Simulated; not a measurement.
**LuNi3: which magnetic order is lowest**

Wanted: the moments of LuNi3 and the energy of each order that was tried.

Calculated with an electronic-structure code; PBEsol; plane-wave spin-polarised DFT, collinear, PAW, self-consistent single point; PAW set soft_1.

### Step 1. The starting structure

Symmetry: Pm-3m, No. 221, cubic system. The conventional cell has a = 3.790 Å, b = 3.790 Å, c = 3.790 Å, α = 90.00°, β = 90.00°, γ = 90.00°. Lu has 12 Ni at 2.68 Å nearest. Nearest to Ni lie 4 Lu at 2.68 Å and 8 Ni at 2.68 Å. Farther neighbours are not listed.

### Step 2. Start 1: ferro +++

The first start has every moment pointing the same way.

Input file input.yaml:

```yaml
crystal:
  lattice:
    - [3.790145, 0.0, 0.0]
    - [0.0, 3.790145, 0.0]
    - [0.0, 0.0, 3.790145]
  atoms:
    - { symbol: Lu, position: [0.0, 0.0, 0.0] }
    - { symbol: Ni, position: [0.0, 0.5, 0.5], spin: 1.0 }
    - { symbol: Ni, position: [0.5, 0.0, 0.5], spin: 1.0 }
    - { symbol: Ni, position: [0.5, 0.5, 0.0], spin: 1.0 }
magnetization:
  spin_polarized: true
kpoints:
  mp_grid: { grid: [10, 10, 10] }
hamiltonian:
  xc: pbesol
  pseudopotentials: { kind: paw, paw: { folder: soft_1 }, xc_functional: pbe }
scf:
  occupations: { method: fermi_dirac, width: 0.1 }
  lower_state_search: "off"
checkpoint:
  write: ground.run
  compress: false
  write_wavefunctions: false
  write_every: 100000
```

On the command line:

```bash
dft run input.yaml --threads 4 --pin off --max-ram 8192MiB --backend cpu --events-out ev --progress --plain --runs-dir out
```

Numbers of over 12 decimals in the logs are rounded to 6 here.

The log of the run:

```text
Engine: dft, x86_64-unknown-linux-gnu
Pseudopotentials: kind: paw
Pseudopotential: Lu, paw, valence charge 25, recommended cutoff 420 eV (normal), soft_1/Lu.paw
Pseudopotential: Ni, paw, valence charge 18, recommended cutoff 420 eV (normal), soft_1/Ni.paw
Functional definition: PBEsol
  exchange = pbesol_x
  correlation = pbesol_c
Crystal: 4 atoms, lattice volume = 54.446 Å³
Basis set: ecut = 420 eV, 1045 PW (Γ)
Bands: 50, of which v1, the nominal top of the filled ones, is band 40 counted from 1 (39 counted from 0)
Symmetry: 48 space group operations
Space group: Pm-3m (ITA 221), of the structure as read, at distance tolerance 3.8e-5 Å
Magnetic group: BNS 221.92 (UNI 1594), of the structure as read, at distance tolerance 3.8e-5 Å
k-points: 56 of 1000
Non-local potential: Lu, projectors of the file, l = 0: 3, l = 1: 2, l = 2: 2, l = 3: 3
Non-local potential: Ni, projectors of the file, l = 0: 3, l = 1: 2, l = 2: 3, l = 3: 1
PAW form: soft (Blöchl's): semilocal exchange-correlation on the pseudo side does not see the compensation charge
PAW frozen core: Lu, regenerated for the run's functional, and the local potential with it (the file was generated under x = pbe(κ = 0.804, μ = 0.219515), c = pbe(β = 0.066725))
PAW frozen core: Ni, regenerated for the run's functional, and the local potential with it (the file was generated under x = pbe(κ = 0.804, μ = 0.219515), c = pbe(β = 0.066725))
PAW one-centre angular grid: Lu, 590 points (default); XC on 64 Gauss nodes
PAW one-centre angular grid: Ni, 590 points (default); XC on 64 Gauss nodes
Initial density: superposition of atomic densities (chi_scale 0.1, normalization cell, long waves kept (reshape's long-wave potential 0.00 eV rms))
Starting moments: Σ|m| = 3 μB on 3 of 4 sites
Initial wavefunctions: pseudopotential atomic-orbital guess
Functional: x = pbesol(κ = 0.804, μ = 0.123457), c = pbesol(β = 0.046)
SCF iter   1: F=—  HF=-32028.731645 eV  |F-HF|=—  |Δ(HF+E_count)|=         —  Δρ=1.22e-1 (↑1.22e-1 ↓3.28e-2)  dr2=6.73e0  dr2_m=1.63e0  M=0.891 μB ∫|m|=1.576 μB  β_m=0.30  ethr=3.10e-3  ⟨swp⟩=5.9  Hψ=24746  notcnv=0  defer=33
preconditioner: auto → Kerker (q_TF=auto, 2.903 Å⁻¹)  [metal: Δε(μ)=0.009 eV  Ē_g=10.970 eV  σ=0.100 eV  W_gap=0.02  n_scr=26 (ndim 8)  ℏωp=36.6 eV  f_vac=0.000  D(μ)=2.75/eV (n_scr^D=26)]
spin=Collinear: Kerker preconditioning applied to the charge; magnetization (m = ρ↑ − ρ↓) channel mixes plain (no charge-response kernel on spin).
SCF iter   2: F=—  HF=-32028.255085 eV  |F-HF|=—  |Δ(HF+E_count)|=   4.77e-1  Δρ=7.66e-2 (↑3.19e-2 ↓7.66e-2)  dr2=7.73e-1  dr2_m=1.40e0  M=0.667 μB ∫|m|=1.182 μB  β_m=0.30  ethr=3.10e-3  ⟨swp⟩=3.5  Hψ=11458  notcnv=0  defer=210
SCF iter   3: F=—  HF=-32028.195160 eV  |F-HF|=—  |Δ(HF+E_count)|=   5.99e-2  Δρ=4.03e-2 (↑4.03e-2 ↓3.55e-2)  dr2=1.40e-1  dr2_m=6.76e-1  M=0.682 μB ∫|m|=1.201 μB  β_m=0.30  ethr=9.78e-4  ⟨swp⟩=3.2  Hψ=12389  notcnv=0  defer=252
SCF iter   4: F=—  HF=-32028.294042 eV  |F-HF|=—  |Δ(HF+E_count)|=   9.89e-2  Δρ=4.35e-2 (↑2.00e-2 ↓4.35e-2)  dr2=2.66e-1  dr2_m=4.86e-1  M=0.609 μB ∫|m|=1.027 μB  β_m=0.30  ethr=1.77e-4  ⟨swp⟩=3.7  Hψ=14269  notcnv=0  defer=252
SCF iter   5: F=—  HF=-32028.279482 eV  |F-HF|=—  |Δ(HF+E_count)|=   1.46e-2  Δρ=3.11e-2 (↑1.63e-2 ↓3.11e-2)  dr2=1.07e-1  dr2_m=2.75e-1  M=0.592 μB ∫|m|=0.978 μB  β_m=0.30  ethr=1.77e-4  ⟨swp⟩=2.2  Hψ=10289  notcnv=0  defer=252
SCF iter   6: F=—  HF=-32028.263466 eV  |F-HF|=—  |Δ(HF+E_count)|=   1.60e-2  Δρ=2.27e-2 (↑2.27e-2 ↓1.11e-2)  dr2=4.40e-2  dr2_m=1.40e-1  M=0.597 μB ∫|m|=0.970 μB  β_m=0.30  ethr=1.35e-4  ⟨swp⟩=2.0  Hψ=9173  notcnv=0  defer=252
SCF iter   7: F=—  HF=-32028.285547 eV  |F-HF|=—  |Δ(HF+E_count)|=   2.21e-2  Δρ=1.96e-2 (↑1.96e-2 ↓7.15e-3)  dr2=5.78e-2  dr2_m=8.68e-2  M=0.577 μB ∫|m|=0.930 μB  β_m=0.30  ethr=5.57e-5  ⟨swp⟩=2.6  Hψ=8989  notcnv=0  defer=252
SCF iter   8: F=—  HF=-32028.288879 eV  |F-HF|=—  |Δ(HF+E_count)|=   3.33e-3  Δρ=1.29e-2 (↑1.29e-2 ↓9.53e-3)  dr2=5.19e-3  dr2_m=6.24e-2  M=0.546 μB ∫|m|=0.876 μB  β_m=0.30  ethr=5.57e-5  ⟨swp⟩=1.2  Hψ=5518  notcnv=0  defer=252
Mixer restart at iter 8: flushing history
spin-set hold released at iteration 8 (site moments contracting): the magnetisation degrees of freedom join the quasi-Newton model from the next iteration; the mixer history was flushed
SCF iter   9: F=—  HF=-32028.292019 eV  |F-HF|=—  |Δ(HF+E_count)|=   3.14e-3  Δρ=9.87e-3 (↑9.41e-3 ↓9.87e-3)  dr2=1.12e-4  dr2_m=4.63e-2  M=0.519 μB ∫|m|=0.826 μB  β_m=0.58  ethr=6.58e-6  ⟨swp⟩=2.0  Hψ=8645  notcnv=0  defer=258
[...]
SCF iter  12: F=—  HF=-32028.305122 eV  |F-HF|=—  |Δ(HF+E_count)|=   1.96e-3  Δρ=2.69e-3 (↑7.35e-4 ↓2.69e-3)  dr2=2.61e-3  dr2_m=9.50e-4  M=0.287 μB ∫|m|=0.422 μB  β_m=0.63  ethr=1.42e-7  ⟨swp⟩=4.0  Hψ=13635  notcnv=0  defer=262
SCF iter  13: F=—  HF=-32028.303661 eV  |F-HF|=—  |Δ(HF+E_count)|=   1.46e-3  Δρ=1.18e-3 (↑7.61e-4 ↓1.18e-3)  dr2=1.54e-4  dr2_m=4.54e-4  M=0.259 μB ∫|m|=0.378 μB  β_m=0.73  ethr=1.42e-7  ⟨swp⟩=3.9  Hψ=14447  notcnv=0  defer=262
SCF iter  14: F=—  HF=-32028.304217 eV  |F-HF|=—  |Δ(HF+E_count)|=   5.56e-4  Δρ=1.39e-3 (↑1.39e-3 ↓3.17e-4)  dr2=8.93e-4  dr2_m=1.77e-4  M=0.209 μB ∫|m|=0.298 μB  β_m=0.52  ethr=1.42e-7  ⟨swp⟩=2.8  Hψ=12218  notcnv=0  defer=262
SCF iter  15: F=—  HF=-32028.304401 eV  |F-HF|=—  |Δ(HF+E_count)|=   1.83e-4  Δρ=4.01e-4 (↑3.23e-4 ↓4.01e-4)  dr2=4.60e-6  dr2_m=6.47e-5  M=0.156 μB ∫|m|=0.222 μB  β_m=0.93  ethr=1.42e-7  ⟨swp⟩=2.5  Hψ=9860  notcnv=0  defer=262
SCF iter  16: F=—  HF=-32028.304587 eV  |F-HF|=—  |Δ(HF+E_count)|=   1.86e-4  Δρ=2.63e-4 (↑1.87e-4 ↓2.63e-4)  dr2=2.64e-6  dr2_m=2.48e-5  M=0.089 μB ∫|m|=0.124 μB  β_m=0.97  ethr=5.82e-9  ⟨swp⟩=4.0  Hψ=15305  notcnv=0  defer=262
SCF iter  17: F=—  HF=-32028.304637 eV  |F-HF|=—  |Δ(HF+E_count)|=   4.98e-5  Δρ=1.71e-4 (↑1.71e-4 ↓9.45e-5)  dr2=2.76e-6  dr2_m=8.68e-6  M=0.051 μB ∫|m|=0.070 μB  β_m=0.98  ethr=3.34e-9  ⟨swp⟩=3.3  Hψ=13364  notcnv=0  defer=262
SCF iter  18: F=—  HF=-32028.304658 eV  |F-HF|=—  |Δ(HF+E_count)|=   2.09e-5  Δρ=5.67e-5 (↑5.67e-5 ↓1.35e-5)  dr2=1.20e-6  dr2_m=4.73e-7  M=0.011 μB ∫|m|=0.015 μB  β_m=0.96  ethr=3.34e-9  ⟨swp⟩=3.3  Hψ=13769  notcnv=0  defer=262
iter 19 did not close the SCF: its close was put off for a magnetic moment that had not settled (scf_convergence_deferred on its scf_iter line)
SCF iter  19: F=-32028.304659 eV  HF=-32028.304659 eV  |F-HF|=6.66e-9  |Δ(HF+E_count)|=   7.96e-7  Δρ=1.00e-5 (↑5.34e-6 ↓1.00e-5)  dr2=1.54e-8  dr2_m=2.82e-8  M=-0.003 μB ∫|m|=0.005 μB  β_m=0.98  ethr=1.27e-10  ⟨swp⟩=4.2  Hψ=28615  notcnv=0
SCF iter  20: F=-32028.304659 eV  HF=-32028.304659 eV  |F-HF|=1.23e-9  |Δ(HF+E_count)|=   9.20e-8  Δρ=5.92e-7 (↑5.92e-7 ↓5.82e-7)  dr2=5.88e-10  dr2_m=1.75e-11  M=-0.000 μB ∫|m|=0.000 μB  ethr=1.95e-11  ⟨swp⟩=2.9  Hψ=24226  notcnv=0
WARN: the starting moments were not kept: the SCF closed with an absolute magnetisation of 4.1e-5 μB, where they sum to 3 μB in size (3 sites). That is at most 0.1 of that sum. Measured as dr2_m measures the in/out step, that magnetisation stands 1.0e-9 eV from none, at or under the dr2_threshold of 1.0e-7 eV: it is no larger than a step whose dr2_m would equal this threshold. The system may hold no moment; this SCF  [...]
SCF 1 converged in 20 iterations: F = -32028.304659 eV  dr2 = 5.88e-10
  greatest PAW one-centre occupation: 1.001 electrons in one spin orbital (limit 2), on the Ni atom at site 3 (counted from 0), in its partial waves of l = 1
SCF converged after 20 iterations
Magnetization: -0.0000 μB (39.5000 up, 39.5000 down)
Absolute magnetization: 0.0000 μB (∫|ρ↑−ρ↓|, with the PAW one-centre terms)
Spin contamination: 0.0000 ħ² per cell (⟨S²⟩ above its minimum at these occupations)
Per-site moments (μB) at R_I (Å): [(1.7658214799612977e-6, 1.105515), (-1.0156060640486614e-5, 1.105515), (-1.0156060641387754e-5, 1.105515), (-1.0156060640589535e-5, 1.105515)]
Free energy (F): -32028.304659 eV
Harris-Foulkes:  -32028.304659 eV  (|F-HF|=1.23e-9)
Internal energy: -32028.158125 eV  (E = F + TS)
E sigma→0 (E₀):  -32028.231392 eV
Entropy (-TS):   -0.146534 eV (-36.634 meV/atom)
Fermi energy:    17.496422 eV
--- Per-component energies (eV) ---
  E_band       = -732.712323
  E_kinetic    = 1447.960758
  E_local      = -14408.628850  (includes V_loc(G=0)·N_el)
  E_nonlocal   = 342.458594
  E_hartree    = 7052.351645
  E_xc         = -544.207070
  E_vxc        = -690.089033  (∫ρ·V_xc dr)
  E_paw        = -12173.504602  (= ΣΔE_a)
  E_vpaw       = -1529.121818  (= ΣTr[D̂ρ^β])
  E_aug_tail   = 0.002669  (compensation charges beyond the density's cutoff)
  E_ewald      = -13746.375021
  E_core_change = 1.783752  (= ΣΔE_core)
  E_smearing   = -0.146534  (= −TS)
  E_closure    = 0.000000  (closes the sum)
  Σ components = -32028.304659   (vs F -32028.304659, Δ=0.00e0)
```

The job ended after 7.8 s (4 threads of Intel Xeon Platinum 8488C (Sapphire Rapids), shared host; peak memory 0.55 GiB).

The site moment vanishes on all atoms.

The run ends non-magnetic by the rule used here (no moment over 0.15 μB; the largest is 0.000).

### Step 3. Start 2: ferri ++−

Opposed moments come next; the k mesh has the same density, so that energies compare.

Changes to input.yaml since step 2:

```diff
@@ -9,3 +9,3 @@
     - { symbol: Ni, position: [0.5, 0.0, 0.5], spin: 1.0 }
-    - { symbol: Ni, position: [0.5, 0.5, 0.0], spin: 1.0 }
+    - { symbol: Ni, position: [0.5, 0.5, 0.0], spin: -1.0 }
 magnetization:
```

The log of the run:

```text
[...]
Crystal: 4 atoms, lattice volume = 54.446 Å³
Basis set: ecut = 420 eV, 1045 PW (Γ)
Bands: 50, of which v1, the nominal top of the filled ones, is band 40 counted from 1 (39 counted from 0)
Symmetry: 16 space group operations
[...]
k-points: 126 of 1000
[...]
Starting moments: Σ|m| = 3 μB on 3 of 4 sites
[...]
SCF iter   1: F=—  HF=-32028.716794 eV  |F-HF|=—  |Δ(HF+E_count)|=         —  Δρ=9.47e-2 (↑9.47e-2 ↓7.64e-2)  dr2=6.76e0  dr2_m=1.36e0  M=0.506 μB ∫|m|=1.502 μB  β_m=0.30  ethr=3.10e-3  ⟨swp⟩=5.7  Hψ=55895  notcnv=0  defer=63
[...]
SCF iter  25: F=-32028.304659 eV  HF=-32028.304659 eV  |F-HF|=7.07e-9  |Δ(HF+E_count)|=   1.33e-9  Δρ=2.42e-6 (↑2.04e-6 ↓2.42e-6)  dr2=7.83e-9  dr2_m=3.11e-11  M=0.000 μB ∫|m|=0.000 μB  ethr=8.22e-12  ⟨swp⟩=2.4  Hψ=45431  notcnv=0
[...]
SCF 1 converged in 25 iterations: F = -32028.304659 eV  dr2 = 7.83e-9
[...]
SCF converged after 25 iterations
Magnetization: 0.0000 μB (39.5000 up, 39.5000 down)
Absolute magnetization: 0.0000 μB (∫|ρ↑−ρ↓|, with the PAW one-centre terms)
[...]
Per-site moments (μB) at R_I (Å): [(-1.7188796679550214e-6, 1.105515), (1.3708892736400099e-5, 1.105515), (1.3708892736124535e-5, 1.105515), (1.132340087124393e-5, 1.105515)]
Free energy (F): -32028.304659 eV
[...]
Internal energy: -32028.158125 eV  (E = F + TS)
E sigma→0 (E₀):  -32028.231392 eV
Entropy (-TS):   -0.146534 eV (-36.633 meV/atom)
Fermi energy:    17.496410 eV
[...]
```

Wall time 16 s (4 threads); peak memory 0.75 GiB.

The site moment vanishes on all atoms.

The run ends non-magnetic by the rule used here (no moment over 0.15 μB; the largest is 0.000).

### Step 4. Results

| Quantity | Value |
| --- | --- |
| lowest state found | non-magnetic |
| starts that kept a moment | 0 of 2 |

What this shows: None of the 2 starts keeps a moment, so these runs find no magnetism at this level; orders in larger cells may still exist. The runs' energies spread over under 0.001 meV an atom.

**Limits.** Only free energies at a smearing of 0.1 eV are compared; with states at the Fermi level the differences shift at zero width. Only 1 distinct collinear end states were compared; further patterns, canted and longer-period orders are not in the ranking. The cell is a computed entry of a database, at its computed volume; whether it is the phase that this substance takes at low temperature was not checked, so the results belong to this structure alone. The program's own search for lower states was off in the run that this rests on.

[Logs and program files are shortened in this print: banners, set-up blocks, solver, clock and traceback lines can be left out without a mark of their own.]

[Logs are printed without paths, hosts, clocks, repeated set-up lines and the standing remarks that a program may print on its own settings, such as how far it seeks lower states.]

[Hosts, paths, dates, database ids (printed as entryN), source tags and the programs' standing remarks are cut or masked in the printed files.]

[Where a cell is said to come from a database of computed structures, the database is the Materials Project.]
